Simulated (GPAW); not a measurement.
# MgS (Niningerite): converging an optical spectrum

Aim: the cheapest settings that give the static response of MgS (Niningerite) within 1 % of the best run.

Program: GPAW 26.7.0. Level of theory: DFT, PBE, plane-wave PAW (GPAW data sets), scalar-relativistic, RPA, optical limit. Results are calculated unless marked as measured.

Report form: the programs' logs are mostly left out.

## 1. Set-up

It takes space group Fm-3m (No. 225, cubic). The conventional cell has a = 5.203 Å, b = 5.203 Å, c = 5.203 Å, α = 90.00°, β = 90.00°, γ = 90.00°. S has 6 Mg at 2.60 Å nearest. Mg has 6 S at 2.60 Å nearest. Farther neighbours and most contacts between anions are not listed.

## 2. Ground state

The self-consistent density comes first; it also tells whether there is a gap, which decides the occupations and the need for a Drude term.

Input file gs.py:

```python
from ase import Atoms
from ase.dft.bandgap import bandgap
from gpaw import GPAW, PW, FermiDirac

atoms = Atoms(['S', 'Mg'],
              cell=[[0.000000000000, 2.601650000000, 2.601650000000],
                    [2.601650000000, 0.000000000000, 2.601650000000],
                    [2.601650000000, 2.601650000000, 0.000000000000]],
              scaled_positions=[[0.500000000000, 0.500000000000, 0.500000000000],
                                [0.000000000000, 0.000000000000, 0.000000000000]],
              pbc=[True, True, True])
atoms.calc = GPAW(mode=PW(500), xc='PBE', kpts={'size': (7, 7, 7), 'gamma': True},
                  occupations=FermiDirac(0.05), maxiter=150, txt='gs.txt')
print('energy (eV)', atoms.get_potential_energy())
print('Fermi level (eV)', atoms.calc.get_fermi_level())
print('valence electrons', atoms.calc.get_number_of_electrons())
print('gap (eV)', bandgap(atoms.calc, output=None)[0])
print('direct gap (eV)', bandgap(atoms.calc, direct=True, output=None)[0])
atoms.calc.write('gs.gpw')
```

On the command line:

```bash
$ OMP_NUM_THREADS=1 python gs.py
```

The job ended after 5.4 s (1 thread of Arm Neoverse V1, shared host; peak memory 0.13 GiB).

There is a gap, 3.01 eV on this mesh (points off the mesh can give less), so no carriers' term is needed.

## 3. Bands for the response

At the fixed density, many empty bands are solved on the mesh of the response, since the spectrum sums over them.

Input file nscf.py:

```python
from ase.dft.bandgap import bandgap
from gpaw import GPAW, FermiDirac

calc = GPAW('gs.gpw').fixed_density(kpts={'size': (12, 12, 12), 'gamma': True}, nbands=44, convergence={'bands': 38},
                                    occupations=FermiDirac(0.001), txt='nscf.txt')
print('gap (eV)', bandgap(calc, output=None)[0])
print('direct gap (eV)', bandgap(calc, direct=True, output=None)[0])
print('top band over the Fermi level (eV)', min(calc.get_eigenvalues(kpt=k)[37] for k in range(len(calc.get_ibz_k_points()))) - calc.get_fermi_level())
calc.write('full.gpw', mode='all')
```

On the command line:

```bash
$ OMP_NUM_THREADS=1 python nscf.py
```

Wall time 61 s (1 thread); peak memory 0.19 GiB.

## 4. Dielectric function, RPA

Local fields let the induced charge screen the field inside the cell, which as a rule lowers ε, most along directions where the density is uneven.

Input file df.py:

```python
from gpaw.response.df import DielectricFunction

df = DielectricFunction('full.gpw', frequencies={'type': 'nonlinear', 'domega0': 0.03, 'omega2': 8},
                        ecut=60,
                        eta=0.15,
                        nbands=38,
                        txt='df.txt')
for direction in ['x']:
    df.get_dielectric_function(xc='RPA', direction=direction, filename=f'df_{direction}.csv')
```

On the command line:

```bash
$ OMP_NUM_THREADS=1 python df.py
```

The job ended after 8.1 s (1 thread; peak memory 0.22 GiB).

Values under the direct gap are tails of Lorentzian lines. Im ε, E ∥ x against photon energy; read off at these points:

photon energy (eV), Im ε, E ∥ x and a bar:
```
     0.00        0.0 
     0.50        0.0 
     1.00        0.0 
     1.50        0.0 
     2.00        0.1 
     2.50        0.1 
     3.00        0.2 
     3.50        0.3 #
     4.00        0.7 ##
     4.50        1.8 ####
     5.00        4.5 ##########
     5.50        8.1 ###################
     6.00       10.8 #########################
     6.23       13.0 ##############################
     6.50        8.0 ###################
     7.00        6.6 ###############
     7.50        5.6 #############
     8.00        5.2 ############
     8.50        6.6 ###############
     9.00        4.0 #########
     9.50        3.1 #######
    10.00        3.0 #######
    10.50        2.7 ######
    11.00        2.5 ######
    11.50        2.2 #####
    12.00        1.8 ####
    12.50        1.5 ###
    13.00        1.3 ###
    13.50        1.4 ###
    14.00        0.8 ##
    14.50        0.6 #
```

The most distinct maxima of the Im ε, E ∥ x lie at 6.23 and 8.52 eV, the highest at 6.23 eV. 

## 5. K-mesh of the sum at mesh points

A plain sum over mesh points converges slowly, because sharp features of the joint density of states are sampled at few places.

Edit df.py of step 4 so:

```diff
@@ -5,3 +5,3 @@
                         eta=0.15,
-                        nbands=38,
+                        nbands=28,
                         txt='df.txt')
```

Each run of this series follows a band step on its own mesh, and only the first axis is run.

```
k-mesh of the sum at mesh points  electronic dielectric constant ε∞, mean over x, y and z (by symmetry where fewer were run)  against the last (%)  curve against the last (%)   time  memory (GiB)
                           5×5×5                                                                                       5.454                 +8.59                        41.7  8.4 s          0.21
                           6×6×6                                                                                       5.198                 +3.49                        28.6   11 s          0.21
                           8×8×8                                                                                       5.042                 +0.38                        17.3   18 s          0.21
                        12×12×12                                                                                       5.023                 +0.00                         0.0   69 s          0.22
```

The curve's departure is the area between Im ε of a run and of the last, over the area under the last, as far as both reach. Times are for 1 thread of Arm Neoverse V1, shared host, the bands' step included.

The Im ε has structure finer than the step of the table below, so its rows give means over 0.5 eV, whole bins alone (the curve runs from 0 to 15.0 eV). Peaks (eV: height): 5×5×5 5.17: 18.8, 6.07: 19.3, 7.61: 5.21, 9.02: 6.20, 10.38: 6.06; 8×8×8 6.02: 14.7, 7.44: 7.46; 12×12×12 6.23: 13.0, 8.52: 6.62.

The runs together. Im ε against photon energy; means over each step:

```
photon energy (eV)   5×5×5   8×8×8  12×12×12
               0.5  0.0179  0.0143    0.0139
               1.0  0.0378  0.0300    0.0292
               1.5  0.0624  0.0487    0.0472
               2.0  0.0967  0.0735    0.0708
               2.5   0.153   0.110     0.105
               3.0   0.284   0.179     0.163
               3.5    1.24   0.486     0.334
               4.0    1.37   0.730     0.818
               4.5    2.40    2.37      1.95
               5.0    11.2    5.48      4.68
               5.5    7.24    7.41      8.58
               6.0    14.2    12.2      11.4
               6.5    7.76    7.59      8.82
               7.0    4.11    5.04      6.39
               7.5    4.03    7.30      5.42
               8.0    4.02    6.62      5.35
               8.5    3.35    4.98      6.33
               9.0    5.28    4.43      4.37
               9.5    4.69    3.09      3.34
              10.0    4.46    3.00      3.10
              10.5    4.75    2.65      2.78
              11.0    1.76    2.73      2.42
              11.5    1.82    2.57      2.19
              12.0    2.12    1.53      1.79
              12.5   0.909    1.39      1.51
              13.0   0.740    1.39      1.41
              13.5    1.23    1.34      1.28
              14.0   0.966   0.915     0.828
              14.5    1.03   0.649     0.653
```

From 8×8×8 on, the result stays within 1 % of the last run, at 25 % of its time. The curve still moves by 17 % between the last two runs.

## 6. Number of bands

Each empty band adds transitions at higher energy and a little to the static response.

Edit df.py of step 5 so:

```diff
@@ -5,3 +5,3 @@
                         eta=0.15,
-                        nbands=28,
+                        nbands=10,
                         txt='df.txt')
```

The other runs of the series differ from it in this setting alone.

```
number of bands  electronic dielectric constant ε∞, mean over x, y and z (by symmetry where fewer were run)  against the last (%)  time  memory (GiB)
       10 bands                                                                                        4.52                -10.01  65 s          0.22
       12 bands                                                                                       4.881                 -2.83  65 s          0.22
       17 bands                                                                                       4.952                 -1.40  66 s          0.22
       26 bands                                                                                       5.004                 -0.38  67 s          0.22
       38 bands                                                                                       5.023                 +0.00  69 s          0.22
```

Times are for 1 thread of Arm Neoverse V1, shared host, the bands' step included.

The runs together. Table of Im ε by photon energy; read off at these points:

```
photon energy (eV)  10 bands  17 bands  38 bands
               0.0         0         0         0
               0.2   0.00532   0.00540   0.00549
               0.4    0.0107    0.0109    0.0111
               0.6    0.0163    0.0165    0.0168
               0.8    0.0220    0.0224    0.0227
               1.0    0.0282    0.0286    0.0290
               1.2    0.0347    0.0352    0.0358
               1.4    0.0418    0.0424    0.0431
               1.6    0.0497    0.0503    0.0512
               1.8    0.0585    0.0592    0.0602
               2.0    0.0685    0.0693    0.0704
               2.2    0.0801    0.0809    0.0822
               2.4    0.0937    0.0946    0.0961
               2.6     0.110     0.111     0.113
               2.8     0.131     0.132     0.134
               3.0     0.157     0.158     0.160
               3.2     0.194     0.195     0.198
               3.4     0.253     0.255     0.257
               3.6     0.383     0.386     0.389
               3.8     0.525     0.528     0.531
```

From 26 bands on, the result stays within 1 % of the last run, at 97 % of its time.

## 7. Local-field cutoff

This series holds local fields. The dielectric matrix grows with this cutoff, and its cost grows faster.

Input file df.py:

```python
from gpaw.response.df import DielectricFunction

df = DielectricFunction('full.gpw', frequencies={'type': 'nonlinear', 'domega0': 0.03, 'omega2': 8},
                        ecut=10,
                        eta=0.15,
                        nbands=38,
                        txt='df.txt')
for direction in ['x']:
    df.get_dielectric_function(xc='RPA', direction=direction, filename=f'df_{direction}.csv')
```

The other runs of the series differ from it in this setting alone.

```
local-field cutoff  electronic dielectric constant ε∞, mean over x, y and z (by symmetry where fewer were run)  against the last (%)  main peak (eV)  curve against the last (%)  time  memory (GiB)
             10 eV                                                                                       5.855                +17.72            6.20                        30.1  68 s           0.2
             20 eV                                                                                       5.125                 +3.04            6.22                         4.3  69 s           0.2
             40 eV                                                                                       5.044                 +1.41            6.22                         4.5  69 s           0.2
             60 eV                                                                                       5.023                 +0.99            6.23                         2.3  69 s          0.22
            100 eV                                                                                       4.979                 +0.12            6.25                         0.2  70 s          0.31
            150 eV                                                                                       4.974                 +0.00            6.25                         0.0  79 s          0.92
```

Times are for 1 thread of Arm Neoverse V1, shared host, the bands' step included.

The runs together. Table of Im ε by photon energy; read off at these points:

```
photon energy (eV)   10 eV   60 eV  150 eV
              0.00       0       0       0
              0.50  0.0175  0.0139  0.0135
              1.00  0.0365  0.0290  0.0282
              1.50  0.0590  0.0470  0.0457
              2.00  0.0882  0.0704  0.0683
              2.50   0.130   0.104   0.101
              3.00   0.198   0.160   0.154
              3.50   0.364   0.307   0.294
              4.00   0.806   0.705   0.664
              4.50    2.17    1.84    1.72
              5.00    5.65    4.49    4.16
              5.50    10.5    8.07    7.57
              6.00    14.1    10.8    10.6
              6.23    16.0    13.0    13.0
              6.50    10.0    8.04    8.36
              7.00    9.36    6.60    6.73
              7.50    9.31    5.62    5.70
              8.00    8.69    5.22    5.24
              8.50    7.57    6.59    6.62
              9.00    4.12    4.03    4.06
              9.50    3.26    3.15    3.16
             10.00    3.04    3.01    3.03
             10.50    2.40    2.74    2.75
             11.00    2.13    2.46    2.47
             11.50    1.58    2.19    2.20
             12.00    1.17    1.79    1.80
             12.50    1.04    1.50    1.51
             13.00   0.806    1.34    1.36
             13.50   0.667    1.36    1.41
             14.00   0.475   0.830   0.837
             14.50   0.462   0.639   0.640
```

From 60 eV on, the result stays within 1 % of the last run, at 87 % of its time. The whole curve is within 5 % from 20 eV on. The first run holds no local fields at all, since the cutoff lies under the shortest reciprocal vector.

## 8. Results

* k-mesh of the sum at mesh points: 8×8×8 (5.042, 18 s)
* number of bands: 26 bands (5.004, 67 s)
* local-field cutoff: 60 eV (5.023, 69 s)

**Reading.** Settings that hold the static response within 1 %: local-field cutoff: 60 eV; number of bands: 26 bands; k-mesh of the sum at mesh points: 8×8×8. The static response is most sensitive to the local-field cutoff, where the cheapest run is off by 17.7 %. For the whole curve within 5 %: local-field cutoff: 20 eV. Converging each setting alone doesn't prove that they hold together. Convergence concerns the numerics only. Excitons and phonon-assisted transitions are missing; PBE gaps are as a rule too small, which pulls the onset down and ε∞ up. The sum runs over mesh points, so small or evenly spaced maxima can still be ripples of the mesh.

[Machine, clock and banner lines and Python warnings are left out of the logs.]

[Logs are printed without paths, hosts, clocks, repeated set-up lines and the standing remarks that a program may print on its own settings, such as how far it seeks lower states.]

[Hosts, paths, dates, database ids (printed as entryN), source tags and the programs' standing remarks are cut or masked in the printed files.]
